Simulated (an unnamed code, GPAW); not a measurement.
**Second-order optical response of Te2Mo (model structure)**

Wanted: χ(2) of Te2Mo (model structure) below and across the gap. The cell was made here by substitution or stacking, whether or not such a phase is known. The cell is first relaxed with the unnamed code.

Main program and level: GPAW 26.7.0; DFT, LDA, plane-wave PAW (GPAW data sets), scalar-relativistic, independent-particle second-harmonic generation.

Report form: the programs' logs are mostly left out.

## 1. Starting point

The cell holds 3 atoms: 2 Te and 1 Mo. Cell: a = 3.594 Å, b = 3.594 Å, c = 30.959 Å, α = 90.0°, β = 90.0°, γ = 120.0°. All Se replaced by Te in a single layer of MoSe2. Vacuum lies along c. The height across the vacuum is the one that the program set for its solve, not the one typed.

## 2. Relaxation

Spectra hang on bond lengths, so the cell is first brought to its minimum.

This step: DFT, LDA, plane-wave PAW, default files, scalar-relativistic, relaxation (unnamed code).

Contents of input.yaml:

```yaml
crystal:
  lattice:
    - [3.5941655863, -2.9e-09, 0.0]
    - [-1.7970827907, 3.1126387046, 0.0]
    - [0.0, 0.0, 19.30763106]
  atoms:
    - { symbol: Te, position: [0.3333333333, 0.6666666667, 0.59274755] }
    - { symbol: Te, position: [0.3333333333, 0.6666666667, 0.40734783] }
    - { symbol: Mo, position: [0.0, 0.0, 0.50004769] }
  periodic: [true, true, false]
kpoints:
  mp_grid: { grid: [7, 7, 1] }
scf:
  occupations: { method: fermi_dirac, width: 0.05 }
hamiltonian:
  xc: lda
output:
  forces: true
  stress: true
  write_density: true
  write_potential: true
  elf: true
  volumetric_format: npy
relax:
  f_tol: 0.02
  max_steps: 50
  cell: {}
```

On the command line:

```
> dft run input.yaml --threads 1 --pin off --max-ram 4096MiB --backend cpu --events-out ev --progress --plain --runs-dir out
```

Elapsed: 47 s, on 1 thread of Arm Neoverse V2, shared host; peak memory 0.43 GiB.

With the open boundary the program solves in a cell lengthened to 31.0 Å along the normal; volumes below are of that cell.

The steps of the relaxation:

| step | energy less that of the first step (eV) | largest force component (eV/Å) | volume (Å³) |
| --- | --- | --- | --- |
| 1 | 0.0000 | 0.5774 | 346.35 |
| 2 | 0.0311 | 1.6156 | 319.43 |
| 3 | -0.0974 | 0.1802 | 333.11 |
| 4 | -0.1190 | 0.0446 | 319.52 |
| 5 | -0.1204 | 0.0262 | 322.54 |
| 6 | -0.1204 | 0.0027 | 322.28 |
| 7* | -0.1193 | 0.0026 | 322.28 |

Relaxation steps marked * repeat the geometry before them on a plane-wave basis chosen anew for their cell, so energy and pressure can jump there. Relaxation step 2 was tried and not accepted.

The run keeps the 12 symmetry operations that it works with, so distortions that break them were not tested.

| cell as run | before | after | change |
| --- | --- | --- | --- |
| a (Å) | 3.594 | 3.467 | -3.5 % |
| b (Å) | 3.594 | 3.467 | -3.5 % |

The relaxed structure:

```
Te Mo
1.0
     3.46699    0.00000    0.00000
    -1.73350    3.00250    0.00000
     0.00000    0.00000   30.95926
Te Mo
2 1
Direct
  0.33333 0.66667 0.36983
  0.33333 0.66667 0.25388
  0.00000 0.00000 0.31185
```

The relaxation ends with a largest force component of 0.0026 eV/Å.

## 3. Ground state

The self-consistent density comes first; it also tells whether there is a gap, which decides the occupations and the need for a Drude term.

This step: DFT, LDA, plane-wave PAW (GPAW data sets), scalar-relativistic, ground state (GPAW 26.7.0).

The cell differs from the one that the last finished run ended in (c 30.959 → 19.308 Å).

Contents of gs.py:

```python
from ase import Atoms
from ase.dft.bandgap import bandgap
from gpaw import GPAW, PW, FermiDirac

atoms = Atoms(['Te', 'Te', 'Mo'],
              cell=[[3.466992351270, -0.000000002814, 0.000000000000],
                    [-1.733496173198, 3.002503452333, 0.000000000000],
                    [0.000000000000, 0.000000000000, 19.307631060000]],
              scaled_positions=[[0.333333333333, 0.666666666667, 0.592962583900],
                                [0.333333333333, 0.666666666667, 0.407037416100],
                                [0.000000000000, 0.000000000000, 0.500000000000]],
              pbc=[True, True, False])
atoms.calc = GPAW(mode=PW(400), xc='LDA', kpts={'size': (7, 7, 1), 'gamma': True},
                  occupations=FermiDirac(0.05), maxiter=150, txt='gs.txt')
print('energy (eV)', atoms.get_potential_energy())
print('Fermi level (eV)', atoms.calc.get_fermi_level())
print('valence electrons', atoms.calc.get_number_of_electrons())
print('gap (eV)', bandgap(atoms.calc, output=None)[0])
print('direct gap (eV)', bandgap(atoms.calc, direct=True, output=None)[0])
atoms.calc.write('gs.gpw')
```

On the command line:

```
> OMP_NUM_THREADS=1 python gs.py
```

This step gave:

```
energy                 : -21.02 eV
Fermi energy           : 0.2265 eV
gap on the k-mesh      : 1.532 eV
direct gap on the mesh : 1.538 eV
electrons              : 26
```

There is a gap, 1.53 eV on this mesh (points off the mesh can give less).

## 4. Momentum matrix elements

Second-order sums need momentum matrix elements between all pairs of bands on a mesh that isn't folded by the point group.

This step: DFT, LDA, plane-wave PAW (GPAW data sets), scalar-relativistic, bands at fixed density, momentum matrix elements (GPAW 26.7.0).

Contents of nlo.py:

```python
from ase.dft.bandgap import bandgap
from gpaw import GPAW, FermiDirac
from gpaw.nlopt.matrixel import make_nlodata

calc = GPAW('gs.gpw').fixed_density(kpts={'size': (18, 18, 1), 'gamma': True}, nbands=32, convergence={'bands': 26},
                                    occupations=FermiDirac(0.001), symmetry={'point_group': False, 'time_reversal': True}, txt='nlo.txt')
print('gap (eV)', bandgap(calc, output=None)[0])
print('direct gap (eV)', bandgap(calc, direct=True, output=None)[0])
print('top band over the Fermi level (eV)', min(calc.get_eigenvalues(kpt=k)[25] for k in range(len(calc.get_ibz_k_points()))) - calc.get_fermi_level())
calc.write('nlo.gpw', mode='all')
make_nlodata('nlo.gpw', ni=0, nf=26).write('mml.npz')
```

On the command line:

```
> OMP_NUM_THREADS=1 python nlo.py
```

Read-outs, printed or worked out from the files:

- direct gap on the mesh: 1.227 eV

## 5. Second-harmonic generation

χ(2) couples two photons to one and vanishes in a crystal with a centre of inversion.

This step: DFT, LDA, plane-wave PAW (GPAW data sets), scalar-relativistic, independent-particle second-harmonic generation (GPAW 26.7.0).

Contents of shg.py:

```python
import numpy as np
from gpaw.mpi import world
from gpaw.nlopt.basic import NLOData
from gpaw.nlopt.shg import get_shg

nlodata = NLOData.load('mml.npz', comm=world)
w = np.linspace(0.05, 6, 121)
for pol in ['xxy', 'xxz', 'zxx', 'zzz']:
    x = get_shg(nlodata, freqs=w, eta=0.1, pol=pol, eshift=0, gauge='lg', out_name=f'shg_{pol}.npy')
    np.savetxt(f'shg_{pol}.txt', np.c_[w, x[1].real * 1e12, x[1].imag * 1e12], fmt='%.5g', header='eV, Re and Im chi(2) in pm/V')
```

On the command line:

```
> OMP_NUM_THREADS=1 python shg.py
```

Read-outs, printed or worked out from the files:

* largest chi(2) component at low energy: 255.7 nm pm/V
* largest chi(2) at a resonance: 1110 nm pm/V

Sum at mesh points, not converged in k. |χ(2)(−2ω;ω,ω)| against pump photon energy; values in nm pm/V:

| pump photon energy (eV) | xxy | xxz | zxx | zzz |
| --- | --- | --- | --- | --- |
| 0.25 | 293 | 1.0e-4 | 3.3e-5 | 4.2e-5 |
| 0.50 | 487 | 1.7e-4 | 3.5e-5 | 4.8e-5 |
| 0.75 | 779 | 6.4e-4 | 4.2e-5 | 6.7e-5 |
| 1.00 | 927 | 3.6e-4 | 6.5e-5 | 1.1e-4 |
| 1.25 | 534 | 3.4e-4 | 3.0e-4 | 5.8e-5 |
| 1.50 | 390 | 9.9e-5 | 2.5e-4 | 1.0e-4 |
| 1.75 | 94.7 | 1.4e-4 | 1.3e-4 | 8.5e-5 |
| 2.00 | 394 | 7.6e-5 | 1.7e-4 | 4.2e-5 |
| 2.25 | 618 | 5.2e-5 | 1.6e-4 | 1.3e-4 |
| 2.50 | 371 | 4.3e-5 | 1.3e-4 | 9.2e-5 |
| 2.75 | 253 | 3.9e-5 | 1.6e-4 | 5.9e-5 |
| 3.00 | 230 | 2.0e-5 | 3.7e-5 | 5.0e-5 |
| 3.25 | 68.2 | 1.8e-6 | 1.5e-5 | 2.4e-5 |
| 3.50 | 87.6 | 1.1e-5 | 4.5e-5 | 5.2e-5 |
| 3.75 | 112 | 5.8e-6 | 3.5e-5 | 2.8e-5 |
| 4.00 | 97.2 | 4.9e-5 | 2.5e-5 | 2.3e-5 |
| 4.25 | 79.0 | 4.3e-5 | 5.2e-5 | 1.0e-4 |
| 4.50 | 107 | 4.1e-5 | 3.4e-5 | 7.8e-5 |
| 4.75 | 97.2 | 2.2e-5 | 2.8e-5 | 6.0e-5 |
| 5.00 | 60.9 | 4.2e-5 | 8.8e-5 | 2.8e-5 |
| 5.25 | 43.9 | 5.6e-5 | 1.1e-4 | 5.7e-5 |
| 5.50 | 35.0 | 2.3e-5 | 1.9e-5 | 4.6e-5 |
| 5.75 | 14.3 | 4.4e-5 | 2.6e-5 | 5.5e-5 |
| 6.00 | 5.60 | 2.7e-5 | 3.8e-5 | 2.9e-5 |

## 6. Shift current

The shift current is the intrinsic part of the bulk photovoltaic effect.

This step: DFT, LDA, plane-wave PAW (GPAW data sets), scalar-relativistic, independent-particle shift current (GPAW 26.7.0).

Contents of shift.py:

```python
import numpy as np
from gpaw.mpi import world
from gpaw.nlopt.basic import NLOData
from gpaw.nlopt.shift import get_shift

nlodata = NLOData.load('mml.npz', comm=world)
w = np.linspace(0.0, 8, 121)
for pol in ['xxy', 'xxz', 'zxx', 'zzz']:
    x = get_shift(nlodata, freqs=w, eta=0.05, pol=pol, eshift=0, Etol=0.01, out_name=f'shift_{pol}.npy')
    np.savetxt(f'shift_{pol}.txt', np.c_[w, x[1].real * 1e6], fmt='%.5g', header='eV, sigma in uA/V^2')
```

On the command line:

```
> OMP_NUM_THREADS=1 python shift.py
```

This step gave:

| Item | Value |
| --- | --- |
| largest shift conductivity in size | 90.54 nm uA/V² |

Sum at mesh points, not converged in k. Table of shift-current conductivity by photon energy; values in nm uA/V²:

| photon energy (eV) | xxy | xxz | zxx | zzz |
| --- | --- | --- | --- | --- |
| 0.0 | 0 | 0 | 0 | 0 |
| 0.5 | -0.281 | -2.8e-8 | -7.9e-8 | -1.5e-8 |
| 1.0 | -1.40 | 2.3e-7 | 1.5e-7 | -4.1e-8 |
| 1.5 | -14.4 | -6.6e-6 | -1.3e-5 | -1.4e-7 |
| 2.0 | 3.98 | -1.0e-6 | -2.4e-6 | -1.2e-5 |
| 2.5 | -20.2 | 3.0e-6 | 3.8e-6 | 7.4e-7 |
| 3.0 | -48.5 | -1.5e-6 | -3.9e-6 | -7.4e-6 |
| 3.5 | -18.4 | -1.6e-6 | 6.4e-6 | -3.5e-6 |
| 4.0 | -4.80 | -1.3e-6 | 9.4e-7 | -4.7e-6 |
| 4.5 | -6.15 | -8.6e-6 | -5.4e-7 | -5.2e-6 |
| 5.0 | -1.18 | -3.1e-6 | 3.2e-6 | 1.3e-6 |
| 5.5 | 3.30 | -2.8e-6 | -2.6e-6 | -1.3e-6 |
| 6.0 | 0.856 | 4.8e-7 | 3.7e-7 | -2.0e-6 |
| 6.5 | -0.215 | -7.2e-8 | -6.3e-7 | -5.0e-7 |
| 7.0 | -1.90 | -4.9e-7 | 7.9e-8 | -5.5e-6 |
| 7.5 | -0.641 | -7.6e-7 | 7.5e-8 | -2.9e-6 |
| 8.0 | 1.36 | -1.3e-6 | -1.5e-6 | -3.1e-6 |

## 7. Velocity gauge

The velocity gauge, for one component; compare its broadening with the earlier run's before reading heights.

This step: DFT, LDA, plane-wave PAW (GPAW data sets), scalar-relativistic, independent-particle second-harmonic generation (GPAW 26.7.0).

Contents of shg.py:

```python
import numpy as np
from gpaw.mpi import world
from gpaw.nlopt.basic import NLOData
from gpaw.nlopt.shg import get_shg

nlodata = NLOData.load('mml.npz', comm=world)
w = np.linspace(0.05, 6, 121)
for pol in ['xxy']:
    x = get_shg(nlodata, freqs=w, eta=0.15, pol=pol, eshift=0, gauge='vg', out_name=f'shg_{pol}.npy')
    np.savetxt(f'shg_{pol}.txt', np.c_[w, x[1].real * 1e12, x[1].imag * 1e12], fmt='%.5g', header='eV, Re and Im chi(2) in pm/V')
```

On the command line:

```
> OMP_NUM_THREADS=1 python shg.py
```

Read-outs, printed or worked out from the files:

```
largest chi(2) component at low energy : 248.7 nm pm/V
largest chi(2) at a resonance          : 807.7 nm pm/V
```

Sum at mesh points, not converged in k. Table of |χ(2)(−2ω;ω,ω)|, xxy by pump photon energy:

| pump photon energy (eV) | \|χ(2)(−2ω;ω,ω)\|, xxy (nm pm/V) |
| --- | --- |
| 0.2 | 269 |
| 0.4 | 353 |
| 0.6 | 546 |
| 0.8 | 718 |
| 1.0 | 729 |
| 1.2 | 502 |
| 1.4 | 335 |
| 1.6 | 263 |
| 1.8 | 144 |
| 2.0 | 352 |
| 2.2 | 496 |
| 2.4 | 389 |
| 2.6 | 201 |
| 2.8 | 202 |
| 3.0 | 180 |
| 3.2 | 85.9 |
| 3.4 | 36.7 |
| 3.6 | 95.6 |
| 3.8 | 92.0 |
| 4.0 | 86.8 |
| 4.2 | 70.5 |
| 4.4 | 21.4 |
| 4.6 | 92.1 |
| 4.8 | 84.0 |
| 5.0 | 51.8 |
| 5.2 | 33.8 |
| 5.4 | 38.7 |
| 5.6 | 19.7 |
| 5.8 | 11.2 |
| 6.0 | 4.89 |

The low-energy χ(2) xxy goes from 256 to 249 nm pm/V.

## 8. What came out

* largest chi(2) component at low energy (second-harmonic generation, xxy): 256 nm pm/V
* largest shift conductivity in size (shift current): 90.5 nm uA/V²
* largest chi(2) component at low energy (velocity gauge, xxy): 249 nm pm/V

What this shows: χ(2) at low energy, read on the largest component that both runs hold, moves in “velocity gauge” (-3 %). The largest component at low energy is 256 nm pm/V; the highest resonance of the components run reaches 1110 nm pm/V on the program's fine grid, a height that hangs on mesh and broadening. The velocity gauge needs far more bands than the length gauge, so a difference between the two shows the truncation of the band sum. Heights and fine structure depend on the k-mesh and the broadening typed. These are independent-particle sums without local fields or excitons, and a gap that is too small makes χ(2) too large. The scripts print values over the cell's volume; the tables give them times the cell height, 1.93 nm. Spin-orbit coupling is left out although heavy atoms are present. Besides steps told in other documents, this task had 1 step that the program refused or didn't finish; those not told in a step above aren't shown.

[Machine, clock and banner lines and Python warnings are left out of the logs.]

[Logs are printed without paths, hosts, clocks, repeated set-up lines and the standing remarks that a program may print on its own settings, such as how far it seeks lower states.]

[Hosts, paths, dates, database ids (printed as entryN), source tags and the programs' standing remarks are cut or masked in the printed files.]
